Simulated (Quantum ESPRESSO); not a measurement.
# The valence band of TlClO3 as photoemission sees it, part 2 of 2

Aim: the valence spectrum of TlClO3 from He I to hard X-rays, and which orbitals make each feature.

Quantum ESPRESSO 7.5; DFT, PBEsol, plane waves, ultrasoft GBRV pseudopotentials, scalar-relativistic (the session's first sound run).

So far. Step 5 (The base run: bands): On this path the gap is indirect, 4.20 eV, with the valence top between Γ and T and the conduction bottom at L. The least direct gap is 4.31 eV. Step 6 (With spin–orbit coupling: self-consistent run): The run ends at a pressure of -2.54 GPa, with forces up to 0.35 eV/Å.

### Step 9. With spin–orbit coupling: bands

The input, bands.in:

```
&control
  calculation = 'bands'
  prefix = 'pes'
  outdir = './tmp'
  pseudo_dir = './pp'
  verbosity = 'high'
/
&system
  ibrav = 0
  nat = 5
  ntyp = 3
  ecutwfc = 84.0
  ecutrho = 336.0
  occupations = 'smearing'
  nbnd = 66
  smearing = 'fd'
  degauss = 0.00147
  noncolin = .true.
  lspinorb = .true.
/
&electrons
  conv_thr = 3e-08
  mixing_beta = 0.5
  electron_maxstep = 120
  diago_full_acc = .true.
/
ATOMIC_SPECIES
Tl 204.3800 Tl.upf
Cl 35.4500 Cl.upf
O 15.9990 O.upf
CELL_PARAMETERS angstrom
 3.058187764 1.765645529 2.908599315
 -3.058187764 1.765645529 2.908599315
 0.000000000 -3.531291058 2.908599315
ATOMIC_POSITIONS crystal
Tl 0.999344000 0.999344000 0.999344000
Cl 0.511158000 0.511158000 0.511158000
O 0.444228000 0.841042000 0.444228000
O 0.444228000 0.444228000 0.841042000
O 0.841042000 0.444228000 0.444228000
K_POINTS crystal
87
 0.00000000 0.00000000 0.00000000 1
 0.04166667 0.04166667 0.04166667 1
 0.08333333 0.08333333 0.08333333 1
 0.12500000 0.12500000 0.12500000 1
 0.16666667 0.16666667 0.16666667 1
 0.20833333 0.20833333 0.20833333 1
 ! [... 79 more points ...]
 0.04166667 0.00000000 0.04166667 1
 0.00000000 0.00000000 0.00000000 1
```

Command:

```
> OMP_NUM_THREADS=1 mpirun -n 4 pw.x -nk 4 -in bands.in > bands.out
```

Run time: 7.9 min. Hardware: 4 MPI ranks of Arm Neoverse V2, shared host; 31 min of CPU time.

This step gave:

- gap on the path: 3.882 eV
- least direct gap on the path: 3.889 eV
- valence top on path: 0.0084 eV

Electronic bands along the path, in eV, zero at the valence-band maximum; v1 is the highest filled band, c1 the lowest empty one:

| point | v4 | v3 | v2 | v1 | c1 | c2 | c3 | c4 |
| --- | --- | --- | --- | --- | --- | --- | --- | --- |
| Γ | -0.49 | -0.49 | -0.46 | -0.46 | 5.01 | 5.01 | 6.16 | 6.16 |
| halfway | -0.36 | -0.36 | -0.14 | -0.14 | 4.26 | 4.26 | 5.25 | 5.25 |
| T | -0.26 | -0.26 | 0.00 | 0.00 | 3.90 | 3.90 | 4.62 | 4.62 |
| halfway | -0.27 | -0.27 | -0.01 | 0.00 | 3.90 | 3.95 | 4.64 | 4.68 |
| H2 | -0.30 | -0.29 | -0.02 | -0.01 | 3.97 | 4.07 | 4.72 | 4.80 |
| jump to H0 | -0.30 | -0.29 | -0.02 | -0.01 | 3.97 | 4.07 | 4.72 | 4.80 |
| halfway | -0.49 | -0.48 | -0.25 | -0.23 | 4.46 | 4.54 | 5.40 | 5.51 |
| L | -0.50 | -0.50 | -0.22 | -0.22 | 3.96 | 3.96 | 5.82 | 5.82 |
| halfway | -0.48 | -0.48 | -0.40 | -0.40 | 4.62 | 4.64 | 5.92 | 6.04 |
| Γ | -0.49 | -0.49 | -0.46 | -0.46 | 5.01 | 5.01 | 6.16 | 6.16 |
| halfway | -0.51 | -0.50 | -0.38 | -0.37 | 4.64 | 4.74 | 5.70 | 5.71 |
| S0 | -0.45 | -0.45 | -0.19 | -0.19 | 4.45 | 4.49 | 5.34 | 5.35 |
| jump to S2 | -0.45 | -0.45 | -0.19 | -0.19 | 4.45 | 4.49 | 5.34 | 5.35 |
| halfway | -0.45 | -0.45 | -0.19 | -0.19 | 4.46 | 4.47 | 5.34 | 5.35 |
| F | -0.45 | -0.45 | -0.19 | -0.19 | 4.46 | 4.46 | 5.34 | 5.34 |
| halfway | -0.45 | -0.45 | -0.28 | -0.27 | 4.56 | 4.59 | 5.67 | 5.68 |
| Γ | -0.49 | -0.49 | -0.46 | -0.46 | 5.01 | 5.01 | 6.16 | 6.16 |

The two runs compared:

| quantity | this run | base run | difference |
| --- | --- | --- | --- |
| gap on the path (eV) | 3.8821 | 4.1956 | -0.313 |
| least direct gap on the path (eV) | 3.8895 | 4.3061 | -0.417 |

One result that differs is the least direct gap on the path, 3.89 eV against 4.31 eV.

### Step 10. With LDA: self-consistent run

This step: DFT, LDA, plane waves, ultrasoft GBRV pseudopotentials, scalar-relativistic (Quantum ESPRESSO 7.5).

The run is repeated with LDA on the same cell, to see how much the levels hang on the functional.

The input, scf.in:

```
&control
  calculation = 'scf'
  prefix = 'pes'
  outdir = './tmp'
  pseudo_dir = './pp'
  tprnfor = .true.
  tstress = .true.
/
&system
  ibrav = 0
  nat = 5
  ntyp = 3
  ecutwfc = 40.0
  ecutrho = 200.0
  occupations = 'smearing'
  nbnd = 33
  smearing = 'fd'
  degauss = 0.00147
/
&electrons
  conv_thr = 3e-08
  mixing_beta = 0.5
  electron_maxstep = 120
/
ATOMIC_SPECIES
Tl 204.3800 tl_lda_v1.2.uspp.F.UPF
Cl 35.4500 cl_lda_v1.4.uspp.F.UPF
O 15.9990 o_lda_v1.2.uspp.F.UPF
CELL_PARAMETERS angstrom
 3.058187764 1.765645529 2.908599315
 -3.058187764 1.765645529 2.908599315
 0.000000000 -3.531291058 2.908599315
ATOMIC_POSITIONS crystal
Tl 0.999344000 0.999344000 0.999344000
Cl 0.511158000 0.511158000 0.511158000
O 0.444228000 0.841042000 0.444228000
O 0.444228000 0.444228000 0.841042000
O 0.841042000 0.444228000 0.444228000
K_POINTS automatic
6 6 6 0 0 0
```

Command:

```
> OMP_NUM_THREADS=1 mpirun -n 4 pw.x -nk 4 -in scf.in > scf.out
```

Wall time 12 s (4 MPI ranks).

This step gave:

* free energy: -3736.9203 eV
* Fermi energy: 4.606 eV
* pressure: -4.996 GPa
* gap on the k-mesh: 4.104 eV

At this level the gap is 4.10 eV on the k-mesh of the self-consistent run, which can miss the band edges.

### Step 11. With LDA: levels for the DOS

The input, nscf.in:

```
&control
  calculation = 'nscf'
  prefix = 'pes'
  outdir = './tmp'
  pseudo_dir = './pp'
  verbosity = 'high'
/
&system
  ibrav = 0
  nat = 5
  ntyp = 3
  ecutwfc = 40.0
  ecutrho = 200.0
  occupations = 'smearing'
  nbnd = 33
  smearing = 'fd'
  degauss = 0.00147
/
&electrons
  conv_thr = 3e-08
  mixing_beta = 0.5
  electron_maxstep = 120
  diago_full_acc = .true.
/
ATOMIC_SPECIES
Tl 204.3800 tl_lda_v1.2.uspp.F.UPF
Cl 35.4500 cl_lda_v1.4.uspp.F.UPF
O 15.9990 o_lda_v1.2.uspp.F.UPF
CELL_PARAMETERS angstrom
 3.058187764 1.765645529 2.908599315
 -3.058187764 1.765645529 2.908599315
 0.000000000 -3.531291058 2.908599315
ATOMIC_POSITIONS crystal
Tl 0.999344000 0.999344000 0.999344000
Cl 0.511158000 0.511158000 0.511158000
O 0.444228000 0.841042000 0.444228000
O 0.444228000 0.444228000 0.841042000
O 0.841042000 0.444228000 0.444228000
K_POINTS automatic
8 8 8 0 0 0
```

Command:

```
> OMP_NUM_THREADS=1 mpirun -n 4 pw.x -nk 4 -in nscf.in > nscf.out
```

It took 30 s on 4 MPI ranks.

### Step 12. Projected DOS and spectra

The input, projwfc.in:

```
&projwfc
  prefix = 'pes'
  outdir = './tmp'
  filpdos = 'pes'
  ngauss = 0
  degauss = 0.00735
  DeltaE = 0.05
  Emin = -23.39
  Emax = 16.61
/
```

Command:

```
> OMP_NUM_THREADS=1 mpirun -n 4 projwfc.x -nk 4 -in projwfc.in > projwfc.out
```

Wall time 1.5 s (4 MPI ranks); 6 s of CPU time.

Numbers from this step:

| Quantity | Value |
| --- | --- |
| gap from the DOS mesh | 4.1 eV |
| share of occupied states in no projected shell | 0.0121 of the occupied states in the window |

The two runs compared:

| quantity | this run | base run | difference |
| --- | --- | --- | --- |
| gap from the DOS mesh (eV) | 4.1 | 4.198 | -0.0980 |

One result that differs is the gap from the DOS mesh, 4.1 eV against 4.20 eV.

### Step 13. With LDA: bands

bands.in, as its differences from that of step 9:

```diff
@@ -11,10 +11,8 @@
   ntyp = 3
-  ecutwfc = 84.0
-  ecutrho = 336.0
+  ecutwfc = 40.0
+  ecutrho = 200.0
   occupations = 'smearing'
-  nbnd = 66
+  nbnd = 33
   smearing = 'fd'
   degauss = 0.00147
-  noncolin = .true.
-  lspinorb = .true.
 /
@@ -27,5 +25,5 @@
 ATOMIC_SPECIES
-Tl 204.3800 Tl.upf
-Cl 35.4500 Cl.upf
-O 15.9990 O.upf
+Tl 204.3800 tl_lda_v1.2.uspp.F.UPF
+Cl 35.4500 cl_lda_v1.4.uspp.F.UPF
+O 15.9990 o_lda_v1.2.uspp.F.UPF
 CELL_PARAMETERS angstrom
```

Command:

```
> OMP_NUM_THREADS=1 mpirun -n 4 pw.x -nk 4 -in bands.in > bands.out
```

Run time: 39 s. Hardware: 4 MPI ranks.

This step gave:

| Item | Value |
| --- | --- |
| gap on the path | 4.096 eV |
| least direct gap on the path | 4.199 eV |
| valence top on path | 0.0076 eV |

Electronic bands along the path, in eV, zero at the valence-band maximum; v1 is the highest filled band, c1 the lowest empty one:

| point | v4 | v3 | v2 | v1 | c1 | c2 | c3 | c4 |
| --- | --- | --- | --- | --- | --- | --- | --- | --- |
| Γ | -1.56 | -1.56 | -0.50 | -0.47 | 5.50 | 6.18 | 6.18 | 7.25 |
| halfway | -1.36 | -1.36 | -0.36 | -0.14 | 4.62 | 5.22 | 5.22 | 6.72 |
| T | -1.14 | -1.14 | -0.26 | 0.00 | 4.20 | 4.55 | 4.55 | 6.45 |
| halfway | -1.16 | -1.15 | -0.27 | 0.00 | 4.24 | 4.58 | 4.58 | 6.43 |
| H2 | -1.18 | -1.16 | -0.30 | -0.01 | 4.36 | 4.67 | 4.68 | 6.37 |
| jump to H0 | -1.18 | -1.16 | -0.30 | -0.01 | 4.36 | 4.67 | 4.68 | 6.37 |
| halfway | -1.54 | -0.71 | -0.49 | -0.24 | 4.88 | 5.37 | 5.84 | 6.14 |
| L | -1.44 | -0.60 | -0.51 | -0.23 | 4.10 | 5.83 | 6.41 | 6.70 |
| halfway | -1.50 | -1.04 | -0.49 | -0.41 | 4.95 | 6.02 | 6.29 | 6.53 |
| Γ | -1.56 | -1.56 | -0.50 | -0.47 | 5.50 | 6.18 | 6.18 | 7.25 |
| halfway | -1.57 | -0.72 | -0.51 | -0.38 | 5.23 | 5.41 | 6.38 | 6.51 |
| S0 | -1.41 | -0.95 | -0.46 | -0.19 | 4.87 | 5.21 | 5.67 | 6.02 |
| jump to S2 | -1.41 | -0.95 | -0.46 | -0.19 | 4.87 | 5.21 | 5.67 | 6.02 |
| halfway | -1.37 | -1.00 | -0.45 | -0.19 | 4.86 | 5.22 | 5.66 | 6.00 |
| F | -1.35 | -1.02 | -0.45 | -0.18 | 4.85 | 5.23 | 5.66 | 6.00 |
| halfway | -1.45 | -1.17 | -0.46 | -0.28 | 4.95 | 5.60 | 6.04 | 6.32 |
| Γ | -1.56 | -1.56 | -0.50 | -0.47 | 5.50 | 6.18 | 6.18 | 7.25 |

The two runs compared:

| quantity | this run | base run | difference |
| --- | --- | --- | --- |
| gap on the path (eV) | 4.0964 | 4.1956 | -0.0992 |
| least direct gap on the path (eV) | 4.1992 | 4.3061 | -0.107 |

One result that differs is the least direct gap on the path, 4.20 eV against 4.31 eV.

At this level the gap is 4.10 eV on the path.

### Step 14. Another try: self-consistent run

In this try the input is made faulty on purpose, to show what that does.

This step: DFT, PBEsol, plane waves, ultrasoft GBRV pseudopotentials, scalar-relativistic; changed: ecutwfc = 12.0 (Quantum ESPRESSO 7.5).

scf.in, as its differences from that of step 10:

```diff
@@ -12,4 +12,4 @@
   ntyp = 3
-  ecutwfc = 40.0
-  ecutrho = 200.0
+  ecutwfc = 12.0
+  ecutrho = 48.0
   occupations = 'smearing'
@@ -22,8 +22,8 @@
   mixing_beta = 0.5
-  electron_maxstep = 120
+  electron_maxstep = 60
 /
 ATOMIC_SPECIES
-Tl 204.3800 tl_lda_v1.2.uspp.F.UPF
-Cl 35.4500 cl_lda_v1.4.uspp.F.UPF
-O 15.9990 o_lda_v1.2.uspp.F.UPF
+Tl 204.3800 tl_pbesol_v1.2.uspp.F.UPF
+Cl 35.4500 cl_pbesol_v1.4.uspp.F.UPF
+O 15.9990 o_pbesol_v1.2.uspp.F.UPF
 CELL_PARAMETERS angstrom
```

Command:

```
> OMP_NUM_THREADS=1 mpirun -n 4 pw.x -nk 4 -in scf.in > scf.out
```

Run time: 2.3 s. Hardware: 4 MPI ranks; 9 s of CPU time.

Residual by cycle:

cycle, log10 residual and a bar from the least value:
```
        1        1.3 ##############################
        2        0.4 ###########################
        3       -0.3 ########################
        4       -2.2 #################
        5       -3.1 #############
        6       -4.3 #########
        7       -5.3 #####
        8       -6.6
```

The cycle converged. A setting was moved off its sound value on purpose, so this run is a test.

The fault put into the input: a cutoff far too low (ecutwfc = 12.0).

### Step 15. Another try: levels for the DOS

nscf.in, as its differences from that of step 11:

```diff
@@ -11,4 +11,4 @@
   ntyp = 3
-  ecutwfc = 40.0
-  ecutrho = 200.0
+  ecutwfc = 12.0
+  ecutrho = 48.0
   occupations = 'smearing'
@@ -21,3 +21,3 @@
   mixing_beta = 0.5
-  electron_maxstep = 120
+  electron_maxstep = 60
   diago_full_acc = .true.
@@ -25,5 +25,5 @@
 ATOMIC_SPECIES
-Tl 204.3800 tl_lda_v1.2.uspp.F.UPF
-Cl 35.4500 cl_lda_v1.4.uspp.F.UPF
-O 15.9990 o_lda_v1.2.uspp.F.UPF
+Tl 204.3800 tl_pbesol_v1.2.uspp.F.UPF
+Cl 35.4500 cl_pbesol_v1.4.uspp.F.UPF
+O 15.9990 o_pbesol_v1.2.uspp.F.UPF
 CELL_PARAMETERS angstrom
```

Command:

```
> OMP_NUM_THREADS=1 mpirun -n 4 pw.x -nk 4 -in nscf.in > nscf.out
```

Run time: 3.7 s. Hardware: 4 MPI ranks.

The run finished. A setting was moved off its sound value on purpose, so it serves as a test and not as the result.

The fault put into the input: a cutoff far too low (ecutwfc = 12.0).

### Step 16. Projected DOS and spectra

projwfc.in, as its differences from that of step 12:

```diff
@@ -7,4 +7,4 @@
   DeltaE = 0.05
-  Emin = -23.39
-  Emax = 16.61
+  Emin = -23.17
+  Emax = 16.83
 /
```

Command:

```
> OMP_NUM_THREADS=1 mpirun -n 4 projwfc.x -nk 4 -in projwfc.in > projwfc.out
```

The job ended after 1.2 s (4 MPI ranks; 4.6 s of CPU time).

The run finished. A setting was moved off its sound value on purpose, so it serves as a test and not as the result.

The fault put into the input: a cutoff far too low (ecutwfc = 12.0).

Side by side:

| quantity | this run | sound run | difference |
| --- | --- | --- | --- |
| gap from the DOS mesh (eV) | 2.997 | 4.198 | -1.20 |
| share of occupied states in no projected shell (of the occupied states in the window) | 0.0108 | 0.012 | -0.00120 |

One result that differs is the gap from the DOS mesh, 3.00 eV against 4.20 eV.

### Step 17. Other settings: self-consistent run

The geometry of step 2 again, with the cutoff, the density grid and the solver changed.

This step: DFT, PBEsol, plane waves, ultrasoft GBRV pseudopotentials, scalar-relativistic; changed: ecutwfc = 24, diagonalization = "paro" (Quantum ESPRESSO 7.5).

Other settings are tried.

scf.in, as its differences from that of step 14:

```diff
@@ -12,4 +12,4 @@
   ntyp = 3
-  ecutwfc = 12.0
-  ecutrho = 48.0
+  ecutwfc = 24.0
+  ecutrho = 120.0
   occupations = 'smearing'
@@ -22,3 +22,4 @@
   mixing_beta = 0.5
-  electron_maxstep = 60
+  electron_maxstep = 120
+  diagonalization = 'paro'
 /
```

Command:

```
> OMP_NUM_THREADS=1 mpirun -n 4 pw.x -nk 4 -in scf.in > scf.out
```

Wall time 13 s (4 MPI ranks).

Residual by cycle:

cycle, log10 residual and a bar from the least value:
```
        1        1.1 ##############################
        2        0.7 #############################
        3       -0.8 #######################
        4       -2.2 ##################
        5       -3.9 ############
        6       -4.7 #########
        7       -6.1 ####
        8       -7.1
```

The run finished with changed settings (ecutwfc = 24 and diagonalization = "paro"); it serves as a test.

### Step 18. Other settings: levels for the DOS

nscf.in, as its differences from that of step 15:

```diff
@@ -11,4 +11,4 @@
   ntyp = 3
-  ecutwfc = 12.0
-  ecutrho = 48.0
+  ecutwfc = 24.0
+  ecutrho = 120.0
   occupations = 'smearing'
@@ -21,3 +21,4 @@
   mixing_beta = 0.5
-  electron_maxstep = 60
+  electron_maxstep = 120
+  diagonalization = 'paro'
   diago_full_acc = .true.
```

Command:

```
> OMP_NUM_THREADS=1 mpirun -n 4 pw.x -nk 4 -in nscf.in > nscf.out
```

Run time: 12 s. Hardware: 4 MPI ranks; 47 s of CPU time.

The run finished with changed settings (ecutwfc = 24 and diagonalization = "paro"); it serves as a test.

### Step 19. Projected DOS and spectra

projwfc.in, as its differences from that of step 16:

```diff
@@ -7,4 +7,4 @@
   DeltaE = 0.05
-  Emin = -23.17
-  Emax = 16.83
+  Emin = -23.05
+  Emax = 16.95
 /
```

Command:

```
> OMP_NUM_THREADS=1 mpirun -n 4 projwfc.x -nk 4 -in projwfc.in > projwfc.out
```

Wall time 1.3 s (4 MPI ranks); 5.2 s of CPU time.

The run finished with changed settings (ecutwfc = 24 and diagonalization = "paro"); it serves as a test.

The two runs compared:

| quantity | this run | sound run | difference |
| --- | --- | --- | --- |
| gap from the DOS mesh (eV) | 4.159 | 4.198 | -0.0390 |
| share of occupied states in no projected shell (of the occupied states in the window) | 0.0117 | 0.012 | -3.0e-4 |

The two runs differ clearly in the gap from the DOS mesh: 4.16 eV against 4.20 eV.

### Step 20. Summary of results

* least gap on the mesh and the path: 4.20 eV
* strongest listed peak within 13 eV of the zero, at 1486.7 eV: 8.9 eV binding, mostly Tl 5d
* strongest listed peak within 13 eV of the zero, at 21.2 eV: 6.4 eV binding, mostly O 2p
* Tl 5d centre of the filled part: -8.88 eV (10.0 states an atom)
* PBEsol: gap 4.20 eV, highest Al Kα peak within 13 eV at 8.9 eV (Tl 5d)
* spin–orbit: gap 3.89 eV, highest Al Kα peak within 13 eV at 8.0 eV (Tl 5d)
* LDA: gap 4.10 eV, highest Al Kα peak within 13 eV at 8.8 eV (Tl 5d)

In words: TlClO3 is an insulator or semiconductor at the base level (gap 4.20 eV), and its valence spectrum changes with photon energy as the shells' cross sections do. At 1486.7 eV the valence spectrum has its highest listed peak within 13 eV at 8.9 eV (Tl 5d). The shell named is the one with most of the intensity, cross sections included, not always the one with most states there. The Cl 3p share drops to 0 % at 40.8 eV: its radial node makes the dipole matrix element pass through a Cooper minimum near there. With spin-orbit coupling on, the gap moves from 4.20 to 3.89 eV. With spin-orbit coupling on, the gap on the path moves from 4.20 to 3.88 eV. With LDA, the gap moves from 4.20 to 4.10 eV. With LDA, the gap on the path moves from 4.20 to 4.10 eV. At 21.2 eV the area is led by O 2p (79 %), at 5414.7 eV by Tl 5d (80 %), a shell that the model's window at 21.2 eV leaves out. These are Kohn–Sham levels; self-energy shifts and satellites are missing. Semilocal functionals underbind filled localised shells, so the Tl 5d peak should lie deeper in a measurement, and spin–orbit coupling splits d and f lines of heavy atoms. Each run has its own recipe for the spectra (widths, photon energies, in some runs the light), so peak heights and places can differ between runs for that reason too. The structure comes from a computed Materials Project entry, not from a measurement. Semilocal Kohn–Sham gaps are too small as a rule. Runs of this task that aren't shown: a run on the same cell and settings as one shown (Quantum ESPRESSO).

[Logs are printed without paths, hosts, clocks, repeated set-up lines and the standing remarks that a program may print on its own settings, such as how far it seeks lower states.]

[Hosts, paths, dates, database ids (printed as entryN), source tags and the programs' standing remarks are cut or masked in the printed files.]

[Maps of the electrostatic potential energy from the unnamed code leave out the sawtooth potential of an applied field or a dipole correction, so their vacuum need not be flat; work functions include it.]

[Peak lists hold at most the 14 tallest peaks of each spectrum; further lines can be left out.]
